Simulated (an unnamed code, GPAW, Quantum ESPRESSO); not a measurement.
**Bands by layer and vacuum level of monolayer Al2O3**

Aim: the bands that angle-resolved photoemission would see on monolayer Al2O3, and the vacuum level.

Method: DFT, LDA, plane-wave PAW, default files, scalar-relativistic, in the first sound run; inputs show where later runs differ, in the unnamed code, Quantum ESPRESSO 7.5 and GPAW 26.7.0.

## Step 1: The structure

Symmetry: P-6m2, No. 187, hexagonal system. Conventional cell: a = 2.884 Å, b = 2.884 Å, c = 9.337 Å, α = 90.00°, β = 90.00°, γ = 120.00°. Al has 6 O at 1.80 to 2.18 Å nearest. Nearest to O lie 3 Al at 1.80 Å. Nearest to O lie 6 Al at 2.18 Å. Farther neighbours and most contacts between anions are not listed.

## Step 2: The crystal that the slab is cut from

The crystal itself, as given and without relaxation, is the reference for what the surface changes.

Contents of input.yaml:

```yaml
crystal:
  lattice:
    - [2.8843249483, 0.0, 0.0]
    - [-1.4421624742, 2.497898678, 0.0]
    - [0.0, 0.0, 9.33675446]
  atoms:
    - { symbol: Al, position: [0.0, 0.0, 0.85000767] }
    - { symbol: Al, position: [0.0, 0.0, 0.14999233] }
    - { symbol: O, position: [0.3333333333, 0.6666666667, 0.77768308] }
    - { symbol: O, position: [0.6666666667, 0.3333333333, 0.0] }
    - { symbol: O, position: [0.3333333333, 0.6666666667, 0.22231692] }
kpoints:
  mp_grid: { grid: [12, 12, 4] }
scf:
  occupations: { method: fermi_dirac, width: 0.02 }
  n_extra_bands: 12
hamiltonian:
  xc: lda
  pseudopotentials: { kind: paw }
output:
  forces: true
  stress: true
  efg: { contact_densities: true }
  dos:
    projected: true
    de: 0.05
    e_range: [-30, 12]
    nscf_kmesh: { grid: [18, 18, 4] }
```

The run is started by

```bash
> dft run input.yaml --threads 4 --pin off --max-ram 12288MiB --backend cpu --events-out ev --progress --plain --runs-dir out
```

Numbers of over 12 decimals in the logs are rounded to 6 here.

Log:

```text
scf.n_extra_bands = 12 over 12 filled bands (N_el = 24.0): the run solves 24 bands
Engine: dft, aarch64-unknown-linux-gnu
Pseudopotentials: kind: paw
Pseudopotential: Al, paw, valence charge 3, recommended cutoff 420 eV (normal), Al.paw
Pseudopotential: O, paw, valence charge 6, recommended cutoff 420 eV (normal), O.paw
Functional definition: SPW92
  exchange = slater_x
  correlation = pw_c
Crystal: 5 atoms, lattice volume = 67.269 Å³
Basis set: ecut = 420 eV, 1315 PW (Γ)
Bands: 24, of which v1, the nominal top of the filled ones, is band 12 counted from 1 (11 counted from 0)
Symmetry: 12 space group operations
Space group: P-6m2 (ITA 187), of the structure as read, at distance tolerance 4.1e-5 Å
k-points: 57 of 576 (time reversal used)
Non-local potential: Al, projectors of the file, l = 0: 2, l = 1: 2, l = 2: 1
Non-local potential: O, projectors of the file, l = 0: 2, l = 1: 2, l = 2: 1
PAW form: soft (Blöchl's): semilocal exchange-correlation on the pseudo side does not see the compensation charge
PAW frozen core: Al, regenerated for the run's functional, and the local potential with it (the file was generated under x = pbe(κ = 0.804, μ = 0.219515), c = pbe(β = 0.066725))
PAW frozen core: O, regenerated for the run's functional, and the local potential with it (the file was generated under x = pbe(κ = 0.804, μ = 0.219515), c = pbe(β = 0.066725))
PAW one-centre angular grid: Al, 110 points (default); XC on 64 Gauss nodes
PAW one-centre angular grid: O, 110 points (default); XC on 64 Gauss nodes
Initial density: superposition of atomic densities (neutral atoms: chi_scale 0, normalization atom), corrected by the library's trained network
Initial wavefunctions: pseudopotential atomic-orbital guess
Functional: x = slater, c = lda
SCF iter   1: F=—  HF=-2698.519053 eV  |F-HF|=—  |Δ(HF+E_count)|=         —  Δρ=1.32e-2  dr2=1.11e-1  ethr=1.77e-3  ⟨swp⟩=7.7  Hψ=9107  notcnv=0  defer=54
preconditioner: auto → none  [insulator: Δε(μ)=4.684 eV  Ē_g=18.426 eV  σ=0.020 eV  W_gap=1.00  n_scr=6 (ndim 8)  ℏωp=22.2 eV  f_vac=0.285  D(μ)=0.00/eV (n_scr^D=0)  ε∞_Penn≈2.4]
SCF iter   2: F=—  HF=-2698.493720 eV  |F-HF|=—  |Δ(HF+E_count)|=   2.53e-2  Δρ=7.31e-3  dr2=2.16e-2  ethr=4.63e-4  ⟨swp⟩=3.5  Hψ=2916  notcnv=0  defer=313
SCF iter   3: F=—  HF=-2698.488046 eV  |F-HF|=—  |Δ(HF+E_count)|=   5.67e-3  Δρ=1.53e-3  dr2=1.04e-3  ethr=9.02e-5  ⟨swp⟩=3.2  Hψ=2262  notcnv=0  defer=313
SCF iter   4: F=—  HF=-2698.489007 eV  |F-HF|=—  |Δ(HF+E_count)|=   9.61e-4  Δρ=8.99e-4  dr2=4.72e-4  ethr=4.35e-6  ⟨swp⟩=3.8  Hψ=2589  notcnv=0  defer=313
SCF iter   5: F=—  HF=-2698.489079 eV  |F-HF|=—  |Δ(HF+E_count)|=   7.18e-5  Δρ=1.42e-4  dr2=8.93e-6  ethr=1.96e-6  ⟨swp⟩=3.4  Hψ=2059  notcnv=0  defer=313
SCF iter   6: F=—  HF=-2698.489086 eV  |F-HF|=—  |Δ(HF+E_count)|=   7.17e-6  Δρ=4.33e-5  dr2=7.77e-7  ethr=3.72e-8  ⟨swp⟩=2.4  Hψ=2059  notcnv=0  defer=313
SCF iter   7: F=-2698.489088 eV  HF=-2698.489088 eV  |F-HF|=1.37e-8  |Δ(HF+E_count)|=   1.37e-6  Δρ=1.46e-5  dr2=6.86e-8  ethr=4.17e-10  ⟨swp⟩=12.7  Hψ=8766  notcnv=0
SCF 1 converged in 7 iterations: F = -2698.489088 eV  dr2 = 6.86e-8
  greatest PAW one-centre occupation: 0.856 electrons in one spin orbital (limit 2), on the O atom at site 2 (counted from 0), in its partial waves of l = 0
NSCF: frozen V_eff on 111 k-points
SCF converged after 7 iterations
Free energy (F): -2698.489088 eV
Harris-Foulkes:  -2698.489088 eV  (|F-HF|=1.37e-8)
Internal energy: -2698.489088 eV  (E = F + TS)
E sigma→0 (E₀):  -2698.489088 eV
Fermi energy:    3.977219 eV
--- Per-component energies (eV) ---
  E_band       = -108.035863
  E_kinetic    = 581.538899
  E_local      = -2593.714122  (includes V_loc(G=0)·N_el)
  E_nonlocal   = 169.255571
  E_hartree    = 1098.850537
  E_xc         = -299.746051
  E_vxc        = -343.014264  (∫ρ·V_xc dr)
  E_paw        = -1329.239718  (= ΣΔE_a)
  E_vpaw       = -119.819595  (= ΣTr[D̂ρ^β])
  E_aug_tail   = 0.007677  (compensation charges beyond the density's cutoff)
  E_ewald      = -325.844076
  E_core_change = 0.402198  (= ΣΔE_core)
  E_smearing   = -0.000000  (= −TS)
  E_closure    = -0.000000  (closes the sum)
  Σ components = -2698.489088   (vs F -2698.489088, Δ=0.00e0)
--- Forces (eV/Å), atoms counted from 1 ---
  atom   1  Al    -0.00000000    -0.00000000    -0.02388567
  atom   2  Al    -0.00000000    -0.00000000     0.02388567
  atom   3  O      0.00000000     0.00000000     0.52492652
  atom   4  O     -0.00000000    -0.00000000     0.00000000
  atom   5  O      0.00000000     0.00000000    -0.52492652
  max |Σ_I F_I| component: 2.22e-16 eV/Å
--- Stress (GPa, compression-positive) ---
       -7.922118       0.000000       0.000000
       -0.000000      -7.922118       0.000000
        0.000000       0.000000      -5.074651
  P = ⅓ Tr σ = -6.9730 GPa (-69.730 kbar)
--- PAW observables at the nuclei: V_zz in 10²¹ V/m², potentials from the cell's mean, atoms counted from 1 ---
  atom   1  Al V_zz =    +3.530816   η = 0.0000   by run symmetry: allowed
            electrostatic potential = -1225.234433 V   contact ρ = 9979.366621 e/Å³
  atom   2  Al V_zz =    +3.530816   η = 0.0000   by run symmetry: allowed
            electrostatic potential = -1225.234433 V   contact ρ = 9979.366621 e/Å³
  atom   3  O  V_zz =    -4.524814   η = 0.0000   by run symmetry: allowed
            electrostatic potential = -618.921573 V   contact ρ = 2122.494408 e/Å³
  atom   4  O  V_zz =    -0.872718   η = 0.0000   by run symmetry: allowed
            electrostatic potential = -618.021342 V   contact ρ = 2124.529924 e/Å³
  atom   5  O  V_zz =    -4.524814   η = 0.0000   by run symmetry: allowed
            electrostatic potential = -618.921573 V   contact ρ = 2122.494408 e/Å³
--- Band table (eV; the first three rows and the last of 57) ---
  k-point 0: bands = [... 8 lower, 0.2988, 1.0470, 1.0470, 1.3124, 6.3213, 8.9483, 9.2337, 10.7255, ... 8 higher]
  k-point 1: bands = [... 8 lower, 0.2985, 1.0470, 1.0470, 1.2899, 6.3834, 8.7006, 9.3501, 10.8813, ... 8 higher]
  k-point 2: bands = [... 8 lower, 0.2984, 1.0468, 1.0468, 1.2657, 6.4503, 8.5212, 9.4001, 11.0377, ... 8 higher]
  k-point 56: bands = [... 8 lower, -1.2775, 0.2545, 0.4560, 1.5421, 10.8676, 11.0372, 12.1053, 13.7782, ... 8 higher]
```

Run time: 6.7 s. Hardware: 4 threads of Arm Neoverse V1, shared host; peak memory 0.41 GiB; 25 s of CPU time.

In the SCF lines HF is the Harris–Foulkes energy and dr2 the Hartree energy of the density residual, in eV; the loop may stop once dr2 is under the threshold and the program's other checks hold. Hψ counts applications of the Hamiltonian.

Numbers from this step:

```yaml
free_energy: -2698.4891 eV
fermi_energy: 3.977 eV
symmetry_operations: 12
pressure: -6.973 GPa
gap_on_the_k_mesh: 4.764 eV
zero_of_energy: valence-band maximum
share_of_occupied_states_in_no_projected_shell: 0.0087 of the occupied states in the window
```

Recipe: projected DOS times atomic cross section and asymmetry factor (unpolarised light, 60° from the beam), occupied states only, Fermi edge at 300 K, a Lorentzian width of 0.2 eV growing by 0.08 eV per eV of binding energy, and a resolution of 0.35 eV. Curves are cut 10 eV under the photon energy, above any shell that the free atom's threshold puts out of reach, or at the lower edge of the window: 11.2 eV at 21.2 eV, 19.9 eV at 40.8 eV, 19.9 eV at 1486.7 eV and 19.9 eV at 9251.7 eV. Matrix elements of the solid and inelastic losses aren't modelled, nor non-dipole terms, which matter above 3 keV.

How the area divides among the shells (%):

```csv
shell,21.2 eV,40.8 eV,1486.7 eV,9251.7 eV
Al 3s,0.3,0.6,5.9,10.7
Al 3p,0.2,0.9,1.5,0.5
O 2s,0.0,7.4,77.3,86.1
O 2p,99.5,91.1,15.3,2.8
```

Cross sections used, in Mb an electron:

```csv
shell,21.2 eV,40.8 eV,1486.7 eV,9251.7 eV
Al 3s,0.15,0.15,3.5e-4,2.9e-6
Al 3p,0.070,0.10,4.0e-5,5.9e-8
O 2s,-,0.40,9.4e-4,4.8e-6
O 2p,2.7,1.6,6.3e-5,5.3e-8
```

## Step 3: Relaxation

System of this step: Al2O3. The cell holds 5 atoms: 3 O and 2 Al. Its edges and angles: a = 2.884 Å, b = 2.884 Å, c = 19.151 Å, α = 90.0°, β = 90.0°, γ = 120.0°. It derives from Al2O3. How the cell was made: sheets cut from a layered crystal; 1 sheet. Regions: L1, 1 atom (1 O); L2, 1 atom (1 Al); L3, 1 atom (1 O); in, 1 atom (1 Al); rest, 1 atom (1 O). Vacuum lies along c.

Levels and vacuum steps follow bond lengths, so the atoms are relaxed first. A dispersion term is on. Its parameters are those fitted for PBE, a rough choice beside LDA, which binds strongly by itself.

Contents of input.yaml:

```yaml
crystal:
  lattice:
    - [2.884324948, 0.0, 0.0]
    - [-1.442162474, 2.497898678, 0.0]
    - [0.0, 0.0, 19.1514369887]
  atoms:
    - { symbol: O, position: [0.333333333, 0.666666667, 0.608384478] }
    - { symbol: Al, position: [0.0, 0.0, 0.57312462] }
    - { symbol: O, position: [0.666666667, 0.333333333, 0.5] }
    - { symbol: Al, position: [0.0, 0.0, 0.42687538] }
    - { symbol: O, position: [0.333333333, 0.666666667, 0.391615522] }
kpoints:
  mp_grid: { grid: [12, 12, 1] }
scf:
  occupations: { method: fermi_dirac, width: 0.02 }
  n_extra_bands: 8
hamiltonian:
  xc: lda
  pseudopotentials: { kind: paw }
  dispersion: d3bj
output:
  forces: true
  write_potential: true
  volumetric_format: []
relax:
  f_tol: 0.03
  max_steps: 45
```

Log:

```text
Warning: the engine holds no damping parameters fitted to this dispersion correction and functional, so the run takes those fitted to pbe (hamiltonian.dispersion, under Limitations)
[...]
Crystal: 5 atoms, lattice volume = 137.981 Å³
Basis set: ecut = 420 eV, 2717 PW (Γ)
Bands: 20, of which v1, the nominal top of the filled ones, is band 12 counted from 1 (11 counted from 0)
Symmetry: 12 space group operations
[...]
k-points: 19 of 144 (time reversal used)
[...]
SCF iter   1: F=—  HF=-2699.317114 eV  |F-HF|=—  |Δ(HF+E_count)|=         —  Δρ=9.34e-3  dr2=1.15e-1  ethr=1.77e-3  ⟨swp⟩=9.6  Hψ=2819  notcnv=0  defer=2
[...]
SCF iter   6: F=-2699.281510 eV  HF=-2699.281505 eV  |F-HF|=5.49e-6  |Δ(HF+E_count)|=   5.19e-5  Δρ=3.06e-5  dr2=7.77e-7  ethr=3.31e-8  ⟨swp⟩=13.8  Hψ=3029  notcnv=0
SCF 1 converged in 6 iterations: F = -2699.281510 eV  dr2 = 7.77e-7
[...]
relax step   1: F+E_penalty+E_count = -2699.28151010 eV  Δ(F+E_penalty+E_count) = +0.000e0 eV  max|allowed force component| = 5.662e-1 eV/Å  Δτ_max = 0.0000 Å  (6 SCF iters, dr2 threshold 2.25e-5 eV, accepted)
[...]
iter 1 solved again at ethr=1.25e-4 eV; its pass at ethr=3.10e-3 eV (dr2=3.00e-2 eV) is discarded
[...]
SCF iter   6: F=-2699.317874 eV  HF=-2699.317875 eV  |F-HF|=4.29e-8  |Δ(HF+E_count)|=   9.97e-7  Δρ=1.12e-5  dr2=8.97e-8  ethr=2.91e-8  ⟨swp⟩=12.0  Hψ=2771  notcnv=0
SCF 2 converged in 6 iterations: F = -2699.317874 eV  dr2 = 8.97e-8
relax step   2: F+E_penalty+E_count = -2699.31787446 eV  Δ(F+E_penalty+E_count) = -3.636e-2 eV  max|allowed force component| = 2.301e-1 eV/Å  Δτ_max = 0.0513 Å  (6 SCF iters, dr2 threshold 2.00e-5 eV, accepted)
SCF iter   1: F=—  HF=-2699.322200 eV  |F-HF|=—  |Δ(HF+E_count)|=         —  Δρ=1.25e-3  dr2=3.54e-3  ethr=5.99e-5  ⟨swp⟩=4.0  Hψ=1253  notcnv=0  defer=46
[...]
SCF iter   5: F=-2699.320819 eV  HF=-2699.320820 eV  |F-HF|=2.33e-7  |Δ(HF+E_count)|=   8.52e-7  Δρ=3.67e-5  dr2=6.48e-7  ethr=1.38e-8  ⟨swp⟩=11.9  Hψ=2777  notcnv=0
SCF 3 converged in 5 iterations: F = -2699.320819 eV  dr2 = 6.48e-7
relax step   3: F+E_penalty+E_count = -2699.32081931 eV  Δ(F+E_penalty+E_count) = -2.945e-3 eV  max|allowed force component| = 5.885e-2 eV/Å  Δτ_max = 0.0131 Å  (5 SCF iters, dr2 threshold 3.31e-6 eV, accepted)
SCF iter   1: F=—  HF=-2699.320970 eV  |F-HF|=—  |Δ(HF+E_count)|=         —  Δρ=1.52e-4  dr2=9.74e-5  ethr=2.07e-6  ⟨swp⟩=2.0  Hψ=999  notcnv=0  defer=46
[...]
SCF iter   5: F=-2699.320931 eV  HF=-2699.320931 eV  |F-HF|=1.62e-8  |Δ(HF+E_count)|=   6.57e-9  Δρ=5.75e-6  dr2=2.30e-8  ethr=4.17e-10  ⟨swp⟩=10.3  Hψ=2416  notcnv=0
SCF 4 converged in 5 iterations: F = -2699.320931 eV  dr2 = 2.30e-8
relax step   4: F+E_penalty+E_count = -2699.32093107 eV  Δ(F+E_penalty+E_count) = -1.118e-4 eV  max|allowed force component| = 2.163e-3 eV/Å  Δτ_max = 0.0012 Å  (5 SCF iters, accepted)
NSCF: frozen V_eff on 19 k-points
the band table was solved once a step of the walk had ended and its energy, with any forces and stress, was formed, with the checks that follow a solve (3336 applications of the Hamiltonian). They found nothing against the state; the energy, forces and stress were not computed again (output.eigenvalues in the input reference)
WARN: The output density's exchange-correlation potential varies sharply where the density is thin. Do not read a vacuum level from v_tot or v_xc, or from such a field of the output density. On a cell that repeats whose density bears no net charge and no dipole along the vacuum's axis use v_es (v_loc + v_h of the components); under efield.dipole_correction with no amplitude use v_es + v_field, which holds any externa [...]
SCF converged after 5 iterations
Free energy (F): -2699.320931 eV
[...]
Internal energy: -2699.320931 eV  (E = F + TS)
E sigma→0 (E₀):  -2699.320931 eV
Fermi energy:    -1.117200 eV
[...]
--- Forces (eV/Å), atoms counted from 1 ---
  atom   1  O      0.00000000     0.00000000    -0.00004741
  atom   2  Al    -0.00000000    -0.00000000     0.00216288
  atom   3  O     -0.00000000    -0.00000000    -0.00000000
  atom   4  Al    -0.00000000    -0.00000000    -0.00216288
  atom   5  O      0.00000000     0.00000000     0.00004741
  max |Σ_I F_I| component: 6.85e-16 eV/Å
--- Band table (eV; the first three rows and the last of 19) ---
  k-point 0: bands = [... 8 lower, -4.9978, -4.2678, -4.2678, -3.8652, 1.2927, 3.6704, 3.8956, 4.8783, ... 4 higher]
  k-point 1: bands = [... 8 lower, -5.0501, -4.5052, -4.2848, -3.7150, 1.7026, 3.8595, 4.1186, 5.0753, ... 4 higher]
  k-point 2: bands = [... 8 lower, -5.1900, -4.6509, -4.3468, -3.5884, 2.6052, 4.3507, 4.6315, 5.6329, ... 4 higher]
  k-point 18: bands = [... 8 lower, -6.4838, -4.8820, -4.7351, -3.5932, 5.8406, 6.1361, 7.3429, 8.5891, ... 4 higher]
--- Relaxed structure (4 steps of the walk, 4 accepted, 0 SCFs on fresh bases) ---
  F+E_penalty+E_count = -2699.32093107 eV   max|allowed force component| = 2.163e-3 eV/Å
  atoms:
    - { symbol: O, position: [0.333333, 0.666667, 0.604970] }
    - { symbol: Al, position: [7.622368881410485e-18, -1.1842378944672313e-17, 0.571327] }
    - { symbol: O, position: [0.666667, 0.333333, 0.500000] }
    - { symbol: Al, position: [7.180604776811683e-18, -1.1842378944672313e-17, 0.428673] }
    - { symbol: O, position: [0.333333, 0.666667, 0.395030] }
```

Elapsed: 5.2 s, on 4 threads; peak memory 0.36 GiB.

Step by step:

```csv
step,energy less that of the first step (eV),largest force component (eV/Å)
1,0.0000,0.5662
2,-0.0364,0.2301
3,-0.0393,0.0589
4,-0.0394,0.0022
```

Forces are held to the 12 operations that the run works with; a distortion that breaks them can't arise in this run.

The atoms that moved most (Å):

```csv
atom,dx,dy,dz,length
O5,0.000,0.000,0.065,0.065
O1,0.000,0.000,-0.065,0.065
Al4,0.000,0.000,0.034,0.034
Al2,0.000,0.000,-0.034,0.034
```

Final coordinates:

```xyz
5
Lattice="2.8843 0.0000 0.0000 -1.4422 2.4979 0.0000 0.0000 0.0000 19.1514" Properties=species:S:1:pos:R:3
O     0.0000    1.6653   11.5860
Al    0.0000    0.0000   10.9417
O     1.4422    0.8326    9.5757
Al    0.0000    0.0000    8.2097
O     0.0000    1.6653    7.5654
```

This step gave:

```
free energy                                                         : -2699.3209 eV
Fermi energy                                                        : -1.117 eV
gap on the k-mesh                                                   : 4.881 eV
ionisation potential, upper face                                    : 8.547 eV
upper vacuum level less the lowest empty level (Kohn–Sham affinity) : 3.667 eV
ionisation potential, lower face                                    : 8.547 eV
```

The relaxation ends 7.9 meV an atom lower, with a largest force component of 0.0022 eV/Å.

[end of part 1 of 8]

[Logs are printed without paths, hosts, clocks, repeated set-up lines and the standing remarks that a program may print on its own settings, such as how far it seeks lower states.]

[Hosts, paths, dates, database ids (printed as entryN), source tags and the programs' standing remarks are cut or masked in the printed files.]

[Maps of the electrostatic potential energy from the unnamed code leave out the sawtooth potential of an applied field or a dipole correction, so their vacuum need not be flat; work functions include it.]
